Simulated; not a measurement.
**Zn_i (6-fold void) (−1) in a 54-atom cell of ZnSe (F-43m)**

Aim: the structure, spin and electronic states of Zn_i (6-fold void) in ZnSe (F-43m) with charge −1. The model is a cell of 54 host atoms with 1 Zn put in.

Program: an electronic-structure code. Level of theory: plane-wave PAW DFT, r2SCAN; relaxation and single points of a defect supercell at fixed charge in a uniform background. Results are calculated unless marked as measured.

**1. Starting point**

The cell holds 55 atoms: 28 Zn and 27 Se. Its edges and angles: a = 12.017 Å, b = 12.017 Å, c = 12.017 Å, α = 60.0°, β = 60.0°, γ = 60.0°. It derives from ZnSe (space group F-43m). Nearest the centre at fractional (0.708, 0.208, 0.875): Zn55 at 0.00 Å, Zn37 at 2.35 Å, Se42 at 2.35 Å, Zn47 at 2.35 Å, Se38 at 2.35 Å, Zn43 at 2.35 Å, Se48 at 2.35 Å, Se20 at 3.68 Å. The cell carries charge −1.

As a file:

```xyz
55
Lattice="0.0000 8.4973 8.4973 8.4973 0.0000 8.4973 8.4973 8.4973 0.0000" Properties=species:S:1:pos:R:3 pbc="T T T"
Zn    0.0000    0.0000    0.0000
Se    1.4162    1.4162    1.4162
Zn    2.8324    2.8324    0.0000
Se    4.2487    4.2487    1.4162
Zn    5.6649    5.6649    0.0000
Se    7.0811    7.0811    1.4162
Zn    2.8324    0.0000    2.8324
Se    4.2487    1.4162    4.2487
Zn    5.6649    2.8324    2.8324
Se    7.0811    4.2487    4.2487
Zn    8.4973    5.6649    2.8324
Se    9.9135    7.0811    4.2487
Zn    5.6649    0.0000    5.6649
Se    7.0811    1.4162    7.0811
Zn    8.4973    2.8324    5.6649
Se    9.9135    4.2487    7.0811
Zn   11.3298    5.6649    5.6649
Se   12.7460    7.0811    7.0811
Zn    0.0000    2.8324    2.8324
Se    1.4162    4.2487    4.2487
Zn    2.8324    5.6649    2.8324
Se    4.2487    7.0811    4.2487
Zn    5.6649    8.4973    2.8324
Se    7.0811    9.9135    4.2487
Zn    2.8324    2.8324    5.6649
Se    4.2487    4.2487    7.0811
Zn    5.6649    5.6649    5.6649
Se    7.0811    7.0811    7.0811
Zn    8.4973    8.4973    5.6649
Se    9.9135    9.9135    7.0811
Zn    5.6649    2.8324    8.4973
Se    7.0811    4.2487    9.9135
Zn    8.4973    5.6649    8.4973
Se    9.9135    7.0811    9.9135
Zn   11.3298    8.4973    8.4973
Se   12.7460    9.9135    9.9135
Zn    0.0000    5.6649    5.6649
Se    1.4162    7.0811    7.0811
Zn    2.8324    8.4973    5.6649
Se    4.2487    9.9135    7.0811
Zn    5.6649   11.3298    5.6649
Se    7.0811   12.7460    7.0811
Zn    2.8324    5.6649    8.4973
Se    4.2487    7.0811    9.9135
Zn    5.6649    8.4973    8.4973
Se    7.0811    9.9135    9.9135
Zn    8.4973   11.3298    8.4973
Se    9.9135   12.7460    9.9135
Zn    5.6649    5.6649   11.3298
Se    7.0811    7.0811   12.7460
Zn    8.4973    8.4973   11.3298
Se    9.9135    9.9135   12.7460
Zn   11.3298   11.3298   11.3298
Se   12.7460   12.7460   12.7460
Zn    9.2054   13.4541    7.7892
```

Screening for the image-charge correction: ε∞ = 7.48, ε0 = 10.54, computed on the host (DFPT, PBEsol, on the r2SCAN cell), and a cell off the functional's own equilibrium shifts the ionic part.

The cell's shortest repeat is 12.0 Å.

Spin is on, and the cell's moment is fixed at 1 μB.

**2. Relaxation, r2SCAN**

Random displacements of about 0.05 Å break the site symmetry at the start, so that the relaxation can reach a distorted minimum if there is one. Forces are taken at one point at (¼, ¼, ¼). The cell holds 1 electron more than the neutral one, with a uniform background that keeps it neutral on the whole. The electron count is odd, so at least one spin is unpaired; this run locks the moment at 1 μB.

File qm1_M1.relax/input.yaml:

```yaml
crystal:
  lattice:
    - [0.0, 2.8324425, 2.8324425]
    - [2.8324425, 0.0, 2.8324425]
    - [2.8324425, 2.8324425, 0.0]
  atoms:
    - { symbol: Zn, position: [0.0, 0.0, 0.0] }
    - { symbol: Se, position: [0.25, 0.25, 0.25] }
  supercell: [3, 3, 3]
  defects:
    - { interstitial: { symbol: Zn, position: [0.708333, 0.208333, 0.875] } }
total_charge: -1
basis:
  ecutwfc: 500
  xc_grid: 2
hamiltonian:
  xc: r2scan
  pseudopotentials: { kind: paw, paw: { folder: soft_1 } }
kpoints:
  mp_grid: { grid: [1, 1, 1], shift: [0.25, 0.25, 0.25] }
magnetization:
  spin_polarized: true
  initial_magnetization: 1
  spin_locking: { lock_magnetization: hard }
scf:
  occupations: { method: fixed }
  max_iter: 60
output:
  forces: true
  charged_corrections: { epsilon: 7.48, static_epsilon: 10.54 }
relax:
  f_tol: 0.02
  max_steps: 80
  random_displacement: { amplitude: 0.05, seed: 9879 }
checkpoint:
  write: "../qm1_M1.relax.run"
  compress: false
  write_wavefunctions: true
  write_every: 100000
```

Run with:

```sh
> dft run input.yaml --threads 32 --pin off --max-ram 56524MiB --backend cuda --events-out ev --progress --plain --runs-dir out --max-vram 78GiB
```

Numbers of over 12 decimals in the logs are rounded to 6 here.

Output:

```text
[... repeated set-up lines and file paths are left out, and long positions are rounded to six places ...]
Warning: This run holds its total moment fixed (magnetization.spin_locking.lock_magnetization: hard) and mixes its density by anderson or broyden (scf.mixing.algorithm, typed or taken by auto). [...]
Engine: dft, aarch64-unknown-linux-gnu
Pseudopotentials: kind: paw
Pseudopotential: Zn, paw, valence charge 12, recommended cutoff 500 eV (meta_gga), soft_1/Zn.paw
Pseudopotential: Se, paw, valence charge 16, recommended cutoff 500 eV (meta_gga), soft_1/Se.paw
Functional definition: r2SCAN
  parameter k0 = 0.174
  parameter k1 = 0.065
  parameter a1 = 4.9479
  exchange = r2scan_x(k0 = k0, k1 = k1, a1 = a1)
  correlation = r2scan_c
[...]
Crystal: 55 atoms, lattice volume = 1227.092 Å³
Basis set: ecut = 500 eV, 30923 PW (Γ), exchange–correlation on 180×180×180 points (8 copies of the dense FFT grid, shifted against one another)
Bands: 462, of which v1, the nominal top of the filled ones, is band 385 counted from 1 (384 counted from 0)
Symmetry: 1 space group operations
k-points: 1
Non-local potential: Zn, projectors of the file, l = 0: 2, l = 1: 2, l = 2: 3, l = 3: 1
Non-local potential: Se, projectors of the file, l = 0: 2, l = 1: 2, l = 2: 3, l = 3: 1
PAW form: soft (Blöchl's): semilocal exchange-correlation on the pseudo side does not see the compensation charge
PAW frozen core: Zn, regenerated for the run's functional (the file was generated under x = pbe(κ = 0.804, μ = 0.219515), c = pbe(β = 0.066725))
PAW frozen core: Se, regenerated for the run's functional (the file was generated under x = pbe(κ = 0.804, μ = 0.219515), c = pbe(β = 0.066725))
PAW one-centre angular grid: Zn, 590 points (default); XC on 160 Gauss nodes
PAW one-centre angular grid: Se, 590 points (default); XC on 160 Gauss nodes
Initial density: superposition of atomic densities (chi_scale 0.1, normalization cell, long waves kept (reshape's long-wave potential 0.20 eV rms))
Starting moments: Σ|m| = 1 μB on 55 of 55 sites
Initial wavefunctions: pseudopotential atomic-orbital guess
[...]
Functional: x = r2scan, c = r2scan; τ floored in thin density (d = 2e-4 eV/Å³)
SCF iter   1: F=—  HF=-241065.681057 eV  |F-HF|=—  |Δ(HF+E_count)|=         —  Δρ=3.51e-2 (↑3.41e-2 ↓3.51e-2)  dr2=3.86e1  dr2_τ=4.90e-2  dr2_m=4.93e-2  M=1.000 μB ∫|m|=1.010 μB  β_m=1.20  ethr=3.10e-3  ⟨swp⟩=5.0  Hψ=3144  notcnv=0  defer=150
preconditioner: auto → Resta (q_TF=auto, 2.524 Å⁻¹)  ε∞=4.5  [insulator: Δε(μ)=0.134 eV  Ē_g=12.718 eV  n_scr=330 (ndim 8)  ℏωp=23.7 eV  f_vac=0.057  ε∞_Penn≈4.5]
spin=Collinear: Resta preconditioning applied to the charge; magnetization (m = ρ↑ − ρ↓) channel mixes plain (no charge-response kernel on spin).
SCF iter   2: F=—  HF=-241059.219816 eV  |F-HF|=—  |Δ(HF+E_count)|=    6.46e0  Δρ=1.86e-2 (↑1.86e-2 ↓1.86e-2)  dr2=1.19e1  dr2_τ=1.45e-2  dr2_m=2.03e-3  M=1.000 μB ∫|m|=1.136 μB  β_m=1.20  ethr=3.10e-3  ⟨swp⟩=2.5  Hψ=1485  notcnv=0  defer=144  κ⁻¹=1.0e0(r=1)
[...]
SCF iter  14: F=-241057.001284 eV  HF=-241057.001284 eV  |F-HF|=1.77e-7  |Δ(HF+E_count)|=   1.31e-6  Δρ=6.45e-6 (↑6.45e-6 ↓6.16e-6)  dr2=1.10e-6  dr2_τ=2.16e-9  dr2_m=1.53e-8  M=1.000 μB ∫|m|=1.148 μB  ethr=3.50e-10  ⟨swp⟩=3.0  Hψ=2470  notcnv=0
SCF 1 converged in 14 iterations: F = -241057.001284 eV  dr2 = 1.10e-6
  greatest PAW one-centre occupation: 1.000 electrons in one spin orbital (limit 2), on the Se atom at site 47 (counted from 0), in its partial waves of l = 2
relax step   1: F+E_penalty+E_count = -241057.00128390 eV  Δ(F+E_penalty+E_count) = +0.000e0 eV  max|allowed force component| = 2.764e0 eV/Å  Δτ_max = 0.0000 Å  (14 SCF iters, dr2 threshold 1.00e-5 eV, accepted)
[... the SCF cycles and remarks between the steps are left out from here to the last step ...]
relax step   4: F+E_penalty+E_count = -241059.17698852 eV  Δ(F+E_penalty+E_count) = -1.384e-1 eV  max|allowed force component| = 2.947e-1 eV/Å  Δτ_max = 0.1950 Å  (8 SCF iters, dr2 threshold 1.70e-5 eV, accepted)
relax step   7: F+E_penalty+E_count = -241059.52840432 eV  Δ(F+E_penalty+E_count) = -8.054e-2 eV  max|allowed force component| = 1.039e-1 eV/Å  Δτ_max = 0.2000 Å  (8 SCF iters, dr2 threshold 3.59e-5 eV, accepted)
relax step  10: F+E_penalty+E_count = -241059.55439280 eV  Δ(F+E_penalty+E_count) = -1.200e-2 eV  max|allowed force component| = 2.867e-2 eV/Å  Δτ_max = 0.1000 Å  (10 SCF iters, dr2 threshold 4.91e-7 eV, accepted)
[...]
SCF 12 converged in 8 iterations: F = -241059.557717 eV  dr2 = 2.34e-7
[...]
relax step  13: F+E_penalty+E_count = -241059.55771661 eV  Δ(F+E_penalty+E_count) = -6.697e-8 eV  max|allowed force component| = 1.744e-2 eV/Å  Δτ_max = 0.0000 Å  (3 SCF iters, accepted)
[...]
SCF 15 converged in 2 iterations: F = -241059.558047 eV  dr2 = 1.62e-8
[...]
F+E_penalty+E_count = -241059.55804681 eV   max|allowed force component| = 8.968e-3 eV/Å
  atoms:
    - { symbol: Zn, position: [0.007039, -0.003016, 0.000454] }
    - { symbol: Se, position: [0.086260, 0.083220, 0.082797] }
    - { symbol: Zn, position: [0.003075, 0.000158, 0.332924] }
    - { symbol: Se, position: [0.085977, 0.083423, 0.415866] }
    - { symbol: Zn, position: [0.007503, -0.000732, 0.664651] }
    - { symbol: Se, position: [0.086585, 0.084304, 0.749712] }
    - { symbol: Zn, position: [-0.002258, 0.332426, -0.002187] }
    - { symbol: Se, position: [0.077725, 0.417316, 0.082695] }
    - { symbol: Zn, position: [0.002706, 0.333101, 0.332504] }
    - { symbol: Se, position: [0.084853, 0.417510, 0.414650] }
    - { symbol: Zn, position: [0.007024, 0.335054, 0.662393] }
    - { symbol: Se, position: [0.086241, 0.417406, 0.748617] }
    - { symbol: Zn, position: [0.002710, 0.667132, -0.001535] }
    - { symbol: Se, position: [0.084879, 0.749238, 0.082895] }
    - { symbol: Zn, position: [0.002779, 0.667274, 0.332665] }
    - { symbol: Se, position: [0.085701, 0.750173, 0.415557] }
    - { symbol: Zn, position: [0.003083, 0.667524, 0.665542] }
    - { symbol: Se, position: [0.085992, 0.750487, 0.748779] }
    - { symbol: Zn, position: [0.335434, -0.000106, -0.000240] }
    - { symbol: Se, position: [0.415403, 0.079801, 0.087962] }
    - { symbol: Zn, position: [0.334762, -0.000780, 0.337424] }
    - { symbol: Se, position: [0.419825, 0.084288, 0.416471] }
    - { symbol: Zn, position: [0.336688, 0.001159, 0.666547] }
    - { symbol: Se, position: [0.419861, 0.084268, 0.749658] }
    - { symbol: Zn, position: [0.322807, 0.339776, 0.005176] }
    - { symbol: Se, position: [0.405811, 0.424802, 0.090169] }
    - { symbol: Zn, position: [0.332581, 0.335044, 0.336911] }
    - { symbol: Se, position: [0.418740, 0.417435, 0.416136] }
    - { symbol: Zn, position: [0.335417, 0.334372, 0.665278] }
    - { symbol: Se, position: [0.415386, 0.422556, 0.745194] }
    - { symbol: Zn, position: [0.332598, 0.671531, 0.000419] }
    - { symbol: Se, position: [0.418754, 0.750748, 0.082833] }
    - { symbol: Zn, position: [0.335673, 0.667532, 0.332932] }
    - { symbol: Se, position: [0.418905, 0.750474, 0.415845] }
    - { symbol: Zn, position: [0.334777, 0.672017, 0.664597] }
    - { symbol: Se, position: [0.419815, 0.751090, 0.749664] }
    - { symbol: Zn, position: [0.675326, -0.013051, 0.005321] }
    - { symbol: Se, position: [0.760269, 0.070221, 0.090258] }
    - { symbol: Zn, position: [0.670548, -0.003042, 0.337014] }
    - { symbol: Se, position: [0.753014, 0.083139, 0.416123] }
    - { symbol: Zn, position: [0.669914, -9.282526135462321e-5, 0.665296] }
    - { symbol: Se, position: [0.757997, 0.079966, 0.745313] }
    - { symbol: Zn, position: [0.664239, 0.328801, -0.005770] }
    - { symbol: Se, position: [0.747654, 0.412102, 0.077481] }
    - { symbol: Zn, position: [0.667917, 0.332339, 0.327568] }
    - { symbol: Se, position: [0.752881, 0.417327, 0.407335] }
    - { symbol: Zn, position: [0.675322, 0.339968, 0.652299] }
    - { symbol: Se, position: [0.760249, 0.424846, 0.735661] }
    - { symbol: Zn, position: [0.667930, 0.662184, -0.002274] }
    - { symbol: Se, position: [0.752867, 0.741980, 0.082727] }
    - { symbol: Zn, position: [0.668587, 0.667159, 0.332566] }
    - { symbol: Se, position: [0.753056, 0.749247, 0.414671] }
    - { symbol: Zn, position: [0.670539, 0.671601, 0.662378] }
    - { symbol: Se, position: [0.753024, 0.750730, 0.748526] }
    - { symbol: Zn, position: [0.581476, 0.245865, 0.911210] }
```

Wall time 26 s (1 × NVIDIA GB200 with 32 threads of Arm Neoverse V2, shared host); peak memory 3.1 GiB.

Relaxation path:

```
step  energy less that of the first step (eV)  largest force component (eV/Å)
   1                                   0.0000                          2.7643
   2                                  -1.5164                          1.3690
   3                                  -2.0373                          0.4223
   4                                  -2.1757                          0.2947
   5                                  -2.3232                          0.2685
   6                                  -2.4466                          0.2256
   7                                  -2.5271                          0.1039
   8                                  -2.4887                          0.2351
   9                                  -2.5411                          0.0481
  10                                  -2.5531                          0.0287
  11                                  -2.5551                          0.0557
  12                                  -2.5564                          0.0175
  13                                  -2.5564                          0.0174
  14                                  -2.5568                          0.0090
```

Relaxation step 8 was tried and not accepted.

The atoms that moved most (Å, from the sites as typed, ahead of the random displacement, the mean shift of all atoms taken out):

```
atom      dx      dy      dz  length
Zn55   0.625  -0.765  -0.765   1.249
Se38  -0.054   0.151  -0.030   0.164
Se48  -0.054  -0.030   0.151   0.163
Zn47  -0.067  -0.043   0.124   0.148
Zn37  -0.067   0.124  -0.043   0.148
Se26   0.125  -0.029  -0.029   0.132
Se44  -0.090  -0.064  -0.064   0.128
Zn43  -0.089  -0.064  -0.065   0.128
```

The largest force component ends at 0.0090 eV/Å, within the tolerance of 0.02 eV/Å. The energy fell by 2.56 eV, counted from the randomly displaced start.

Neighbours of Zn55 at the end:

```
atom  distance (Å)
Zn43         2.440
Zn25         2.543
Zn47         2.545
Zn37         2.546
Se42         2.822
Se30         2.825
Se20         2.825
Se48         3.040
Se38         3.041
Se26         3.041
```

[end of part 1 of 2]

[Logs are printed without paths, hosts, clocks, repeated set-up lines and the standing remarks that a program may print on its own settings, such as how far it seeks lower states.]

[Hosts, paths, dates, database ids (printed as entryN), source tags and the programs' standing remarks are cut or masked in the printed files.]

[A defect's name tells the site on which it was built; relaxed atoms can leave that site.]

[For some hosts the program warned that the k-mesh of the response run may be too coarse for force constants and the static dielectric constant; such warnings are not shown here.]
